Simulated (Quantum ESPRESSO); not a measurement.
# EuAl4: which magnetic order is lowest, part 2 of 2

Does EuAl4 prefer parallel or opposed moments, or none?

Quantum ESPRESSO 7.5; PBE with U = 6 eV on Eu f (atomic projectors); plane waves with SSSP 1.3 efficiency PBE potentials, no spin-orbit coupling.

So far, absolute magnetization (μB): step 2 (run 1 (ferro +)) 7.27.

### Step 3. Run 2 (antiferro q=(0,1/2,0) +−)

This order needs a doubled cell of 10 atoms. The wavevector q is in fractions of the reciprocal vectors of the crystal's primitive cell, as the cells of these inputs are built from it; moments change sign between cells as cos(2π q·R).

pw.in

```
&CONTROL
  calculation = 'scf'
  prefix = 'pwscf'
  outdir = './tmp'
  pseudo_dir = './pseudo'
  disk_io = 'nowf'
/
&SYSTEM
  ibrav = 0
  celldm(1) = 8
  nat = 10
  ntyp = 3
  ecutwfc = 50
  ecutrho = 400
  nbnd = 41
  occupations = 'smearing'
  smearing = 'fd'
  degauss = 0.00367493
  nspin = 2
  starting_magnetization(1) = 0.4118
  starting_magnetization(2) = -0.4118
  starting_magnetization(3) = 0
/
&ELECTRONS
  conv_thr = 2d-08
  electron_maxstep = 150
  mixing_beta = 0.3
/
ATOMIC_SPECIES
Eu1   151.9640 Eu.paw.z_17.atompaw.wentzcovitch.v1.2.upf
Eu2   151.9640 Eu.paw.z_17.atompaw.wentzcovitch.v1.2.upf
Al     26.9815 Al.pbe-n-kjpaw_psl.1.0.0.UPF
CELL_PARAMETERS alat
  -0.5121006737754    0.5121006737754    1.3218541550691
   1.0242013475507   -1.0242013475507    2.6437083101382
   0.5121006737754    0.5121006737754   -1.3218541550691
ATOMIC_POSITIONS crystal
Eu1     0.0000000000    0.0000000000    0.0000000000
Eu2     0.0000000000    0.5000000000    0.0000000000
Al      0.7500000000    0.1250000000    0.5000000000
Al      0.7500000000    0.6250000000    0.5000000000
Al      0.2500000000    0.3750000000    0.5000000000
Al      0.2500000000    0.8750000000    0.5000000000
Al      0.6142181400    0.3071090700    0.0000000000
Al      0.6142181400    0.8071090700    0.0000000000
Al      0.3857818600    0.1928909300    0.0000000000
Al      0.3857818600    0.6928909300    0.0000000000
K_POINTS automatic
10 5 10 0 0 0
HUBBARD {atomic}
U Eu1-4f 6.0000
U Eu2-4f 6.0000
```

Launch:

```console
> OMP_NUM_THREADS=1 mpirun -n 8 pw.x -nk 8 -in pw.in > pw.out
```

Log:

```text
[banner, memory and clock lines left out]
Program PWSCF v.7.5 starts

     file Eu.paw.z_17.atompaw.wentzcovitch.v1.2.upf: wavefunction(s)  6S 0P 5D 0D 4F 0F renormalized
     file Eu.paw.z_17.atompaw.wentzcovitch.v1.2.upf: wavefunction(s)  6S 0P 5D 0D 4F 0F renormalized
     file Al.pbe-n-kjpaw_psl.1.0.0.UPF: wavefunction(s)  3S 3P renormalized
     Message from routine setup:
     using ibrav=0 with symmetry is DISCOURAGED, use correct ibrav instead

     bravais-lattice index     =            0
     lattice parameter (alat)  =       8.0000  a.u.
     unit-cell volume          =    1419.8883 (a.u.)^3
     number of atoms/cell      =           10
     number of atomic types    =            3
     number of electrons       =        58.00
     number of Kohn-Sham states=           41
     kinetic-energy cutoff     =      50.0000  Ry
     charge density cutoff     =     400.0000  Ry
     scf convergence threshold =      2.0E-08
     mixing beta               =       0.3000
     number of iterations used =            8  plain     mixing
     Exchange-correlation= SLA  PW   PBX  PBC
                           (   1   4   3   4   0   0   0)
     Hubbard projectors: atomic
     Hubbard parameters of DFT+U (Dudarev formulation) in eV:
     U(Eu1-4f) =  6.0000
     U(Eu2-4f) =  6.0000

     Internal variables: lda_plus_u =T, lda_plus_u_kind = 0

     Internal variables: orbital_resolved =F, hub_pot_fix =F, apply_U = F

     celldm(1)=   8.000000  celldm(2)=   0.000000  celldm(3)=   0.000000
     celldm(4)=   0.000000  celldm(5)=   0.000000  celldm(6)=   0.000000

     crystal axes: (cart. coord. in units of alat)
               a(1) = (  -0.512101   0.512101   1.321854 )
               a(2) = (   1.024201  -1.024201   2.643708 )
               a(3) = (   0.512101   0.512101  -1.321854 )

     reciprocal axes: (cart. coord. in units 2 pi/alat)
               b(1) = ( -0.000000  0.976371  0.378257 )
               b(2) = (  0.488185  0.000000  0.189128 )
               b(3) = (  0.976371  0.976371  0.000000 )

     PseudoPot. # 1 for Eu read from file:
     Eu.paw.z_17.atompaw.wentzcovitch.v1.2.upf
     Pseudo is Projector augmented-wave + core cor, Zval = 17.0

     PseudoPot. # 2 for Eu read from file:
     Eu.paw.z_17.atompaw.wentzcovitch.v1.2.upf
     Pseudo is Projector augmented-wave + core cor, Zval = 17.0

     PseudoPot. # 3 for Al read from file:
     Al.pbe-n-kjpaw_psl.1.0.0.UPF
     Pseudo is Projector augmented-wave + core cor, Zval =  3.0

     atomic species   valence    mass     pseudopotential
     Eu1              17.00   151.96400     Eu( 1.00)
     Eu2              17.00   151.96400     Eu( 1.00)
     Al                3.00    26.98150     Al( 1.00)

     Starting magnetic structure
     atomic species   magnetization
     Eu1             0.412
     Eu2            -0.412
     Al              0.000

      4 Sym. Ops., with inversion, found

   Cartesian axes

     site n.     atom                  positions (alat units)
         1        Eu1    tau(   1) = (   0.0000000   0.0000000   0.0000000  )
         2        Eu2    tau(   2) = (   0.5121007  -0.5121007   1.3218542  )
         3        Al     tau(   3) = (  -0.0000000   0.5121007   0.6609271  )
         4        Al     tau(   4) = (   0.5121007   0.0000000   1.9827812  )
         5        Al     tau(   5) = (   0.5121007   0.0000000   0.6609271  )
         6        Al     tau(   6) = (   1.0242013  -0.5121007   1.9827812  )
         7        Al     tau(   7) = (  -0.0000000   0.0000000   1.6238136  )
         8        Al     tau(   8) = (   0.5121007  -0.5121007   2.9456678  )
         9        Al     tau(   9) = (  -0.0000000   0.0000000   1.0198947  )
        10        Al     tau(  10) = (   0.5121007  -0.5121007   2.3417489  )

     number of k points=   141  Fermi-Dirac smearing, width (Ry)=  0.0037

     Number of k-points >= 100: set verbosity='high' to print them.

     Dense  grid:   191857 G-vectors     FFT dimensions: (  80, 160,  80)

     Smooth grid:    67781 G-vectors     FFT dimensions: (  60, 120,  60)

     Generating pointlists ...
     new r_m :   0.3237 (alat units)  2.5893 (a.u.) for type    1
     new r_m :   0.3237 (alat units)  2.5893 (a.u.) for type    2
     new r_m :   0.2491 (alat units)  1.9929 (a.u.) for type    3

     Initial potential from superposition of free atoms

     starting charge      57.9722, renormalised to      58.0000

     STARTING HUBBARD OCCUPATIONS:

     =================== HUBBARD OCCUPATIONS ===================
     ------------------------ ATOM    1 ------------------------
     Tr[ns(  1)] (up, down, total) =   6.00000  0.00000  6.00000
     Atomic magnetic moment for atom   1 =   6.00000
     [... lines left out ...]
     ------------------------ ATOM    2 ------------------------
     Tr[ns(  2)] (up, down, total) =   0.00000  6.00000  6.00000
     Atomic magnetic moment for atom   2 =  -6.00000
     [... lines left out ...]
     Number of occupied Hubbard levels =   12.0000

     Atomic wfc used for Hubbard projectors are NOT orthogonalized

     Starting wfcs are   96 randomized atomic wfcs
     Checking if some PAW data can be deallocated...

     Self-consistent Calculation

     iteration #  1     ecut=    50.00 Ry     beta= 0.30
     Davidson diagonalization with overlap
     ethr =  1.00E-02,  avg # of iterations =  2.1

     =================== HUBBARD OCCUPATIONS ===================
     ------------------------ ATOM    1 ------------------------
     Tr[ns(  1)] (up, down, total) =   6.99976  0.01614  7.01589
     Atomic magnetic moment for atom   1 =   6.98362
     [... lines left out ...]
     ------------------------ ATOM    2 ------------------------
     Tr[ns(  2)] (up, down, total) =   0.01545  6.99881  7.01426
     Atomic magnetic moment for atom   2 =  -6.98336
     [... lines left out ...]
     Number of occupied Hubbard levels =   14.0302

     total energy              =   -1600.81234113 Ry
     estimated scf accuracy    <       1.12847065 Ry

     total magnetization       =     0.01 Bohr mag/cell
     absolute magnetization    =    15.20 Bohr mag/cell

     iteration #  2     ecut=    50.00 Ry     beta= 0.30
     Davidson diagonalization with overlap
     ethr =  1.95E-03,  avg # of iterations =  9.2

     total energy              =   -1601.13381257 Ry
     estimated scf accuracy    <       0.22519405 Ry

     total magnetization       =    -0.00 Bohr mag/cell
     absolute magnetization    =    14.65 Bohr mag/cell

     [... further iterations left out ...]

     iteration # 13     ecut=    50.00 Ry     beta= 0.30
     Davidson diagonalization with overlap
     ethr =  5.51E-11,  avg # of iterations =  8.4

     total energy              =   -1601.24064653 Ry
     estimated scf accuracy    <       0.00000006 Ry

     total magnetization       =    -0.00 Bohr mag/cell
     absolute magnetization    =    14.39 Bohr mag/cell

     iteration # 14     ecut=    50.00 Ry     beta= 0.30
     Davidson diagonalization with overlap
     ethr =  5.51E-11,  avg # of iterations =  3.8

     Magnetic moment per site  (integrated on atomic sphere of radius R)
     atom   1 (R=0.324)  charge= 15.2283  magn=  6.9116
     atom   2 (R=0.324)  charge= 15.2283  magn= -6.9116
     atom   3 (R=0.249)  charge=  1.2067  magn= -0.0030
     atom   4 (R=0.249)  charge=  1.2067  magn=  0.0030
     atom   5 (R=0.249)  charge=  1.2067  magn=  0.0030
     atom   6 (R=0.249)  charge=  1.2067  magn= -0.0030
     atom   7 (R=0.249)  charge=  1.2788  magn= -0.0006
     atom   8 (R=0.249)  charge=  1.2788  magn=  0.0006
     atom   9 (R=0.249)  charge=  1.2788  magn=  0.0006
     atom  10 (R=0.249)  charge=  1.2788  magn= -0.0006

     End of self-consistent calculation

     =================== HUBBARD OCCUPATIONS ===================
     ------------------------ ATOM    1 ------------------------
     Tr[ns(  1)] (up, down, total) =   6.90331  0.00958  6.91289
     Atomic magnetic moment for atom   1 =   6.89373
     [... lines left out ...]
     ------------------------ ATOM    2 ------------------------
     Tr[ns(  2)] (up, down, total) =   0.00958  6.90331  6.91289
     Atomic magnetic moment for atom   2 =  -6.89373
     [... lines left out ...]
     Number of occupied Hubbard levels =   13.8258

     Number of k-points >= 100: set verbosity='high' to print the bands.

     the Fermi energy is     8.5492 ev

!    total energy              =   -1601.24064655 Ry
     total all-electron energy =     -5170.382899 Ry
     estimated scf accuracy    <          8.0E-10 Ry
     smearing contrib. (-TS)   =      -0.00201901 Ry
     internal energy E=F+TS    =   -1601.23862754 Ry

     The total energy is F=E-TS. E is the sum of the following terms:
     one-electron contribution =    -223.00714156 Ry
     hartree contribution      =     147.46251056 Ry
     xc contribution           =     -63.41613665 Ry
     ewald contribution        =    -271.29960662 Ry
     Hubbard energy            =       0.04624045 Ry
     one-center paw contrib.   =   -1191.02449373 Ry

     total magnetization       =     0.00 Bohr mag/cell
     absolute magnetization    =    14.39 Bohr mag/cell

     convergence has been achieved in  14 iterations
```

Elapsed: 18 min, on 8 MPI ranks of Arm Neoverse V2, shared host; peak memory 5.7 GiB.

Spin moment in the atom's sphere by atom:

```tsv
atom	spin moment in the atom's sphere (μB)
Eu1	6.91
Eu2	-6.91
Al3	0.00
Al4	0.00
Al5	0.00
Al6	0.00
Al7	0.00
Al8	0.00
Al9	0.00
Al10	0.00
```

Numbers from this step:

| Property | Result |
| --- | --- |
| smearing term TS | 0.02747 eV |
| magnetization | 0 μB |
| absolute magnetization | 14.39 μB |
| final state | antiferromagnetic |

### Step 4. Start 3: no spin polarisation

pw.in

```
&CONTROL
  calculation = 'scf'
  prefix = 'pwscf'
  outdir = './tmp'
  pseudo_dir = './pseudo'
  disk_io = 'nowf'
/
&SYSTEM
  ibrav = 0
  celldm(1) = 8
  nat = 5
  ntyp = 2
  ecutwfc = 50
  ecutrho = 400
  nbnd = 23
  occupations = 'smearing'
  smearing = 'fd'
  degauss = 0.00367493
/
&ELECTRONS
  conv_thr = 1d-08
  electron_maxstep = 150
  mixing_beta = 0.3
/
ATOMIC_SPECIES
Eu    151.9640 Eu.paw.z_17.atompaw.wentzcovitch.v1.2.upf
Al     26.9815 Al.pbe-n-kjpaw_psl.1.0.0.UPF
CELL_PARAMETERS alat
  -0.5121006737754    0.5121006737754    1.3218541550691
   0.5121006737754   -0.5121006737754    1.3218541550691
   0.5121006737754    0.5121006737754   -1.3218541550691
ATOMIC_POSITIONS crystal
Eu      0.0000000000    0.0000000000    0.0000000000
Al      0.7500000000    0.2500000000    0.5000000000
Al      0.2500000000    0.7500000000    0.5000000000
Al      0.6142181400    0.6142181400    0.0000000000
Al      0.3857818600    0.3857818600    0.0000000000
K_POINTS automatic
10 10 10 0 0 0
HUBBARD {atomic}
U Eu-4f 6.0000
```

Log:

```text
     [... lines left out ...]
Program PWSCF v.7.5 starts
     [... lines left out ...]
     number of atoms/cell      =            5
     [... lines left out ...]
     number of electrons       =        29.00
     number of Kohn-Sham states=           23
     kinetic-energy cutoff     =      50.0000  Ry
     charge density cutoff     =     400.0000  Ry
     scf convergence threshold =      1.0E-08
     [... lines left out ...]
     16 Sym. Ops., with inversion, found
     [... lines left out ...]
     number of k points=   102  Fermi-Dirac smearing, width (Ry)=  0.0037
     [... lines left out ...]
     iteration # 34     ecut=    50.00 Ry     beta= 0.30
     [... lines left out ...]
     Tr[ns(  1)] =   6.60417
     [... lines left out ...]
     the Fermi energy is     8.5791 ev
!    total energy              =    -799.56070674 Ry
     [... lines left out ...]
     estimated scf accuracy    <          2.4E-09 Ry
     smearing contrib. (-TS)   =      -0.02041745 Ry
     [... lines left out ...]
     convergence has been achieved in  34 iterations
```

Elapsed: 2.6 min, on 8 MPI ranks; peak memory 2.1 GiB; 21 min of CPU time.

Read from the output:

| Property | Result |
| --- | --- |
| smearing term TS | 0.2778 eV |
| final state | non-magnetic (no spin polarisation) |

### Step 5. Ranking

An order is kept where moments of 0.15 μB or more survive with the typed signs; meshes match where a doubled cell samples the same k points as the first cell.

Orders:

```tsv
start	final state	typed order kept	energy over the lowest (meV a seeded atom)	largest site moment (μB)	net moment (μB a cell of the first run)	mesh matched	CPU time (s)
ferro +	ferromagnetic	yes	0	6.915	7.047	yes	1446
antiferro q=(0,1/2,0) +-	antiferromagnetic	yes	4.813	6.912	0	yes	8604
no spin polarisation	non-magnetic	-	14422	0	0	yes	1237
```

### Step 6. Occupations of the corrected shells in the lowest state

Occupations of the Hubbard shells:

```tsv
block	type	shell	spin	electrons	occupation numbers
1	Eu	4f	up	6.902	0.979 0.986 0.986 0.987 0.987 0.988 0.990
1	Eu	4f	down	0.0097	0.001 0.001 0.001 0.002 0.002 0.002 0.002
```

### Step 7. Results

| Quantity | Value |
| --- | --- |
| lowest state found | ferromagnetic (from ferro +) |
| largest site moment | 6.92 μB |
| next state with moments | antiferromagnetic, 4.81 meV a seeded atom higher |
| state without moments (under the same U) | 14422 meV a seeded atom higher |

What this shows: Under a U the spinless run pays the Hubbard penalty of a partly filled shell, so its energy overstates what forming the moments gains. Only these 3 starts were compared; other wavevectors, canted and longer-period orders were not. The 4f shell is half filled, so the spin-only picture is fair. In another run degenerate orbitals of a corrected shell are partly filled, so under the U its energy may be too high.

[Logs and program files are shortened in this print: banners, set-up blocks, solver, clock and traceback lines can be left out without a mark of their own.]

[Logs are printed without paths, hosts, clocks, repeated set-up lines and the standing remarks that a program may print on its own settings, such as how far it seeks lower states.]

[Hosts, paths, dates, database ids (printed as entryN), source tags and the programs' standing remarks are cut or masked in the printed files.]

[Where a cell is said to come from a database of computed structures, the database is the Materials Project.]
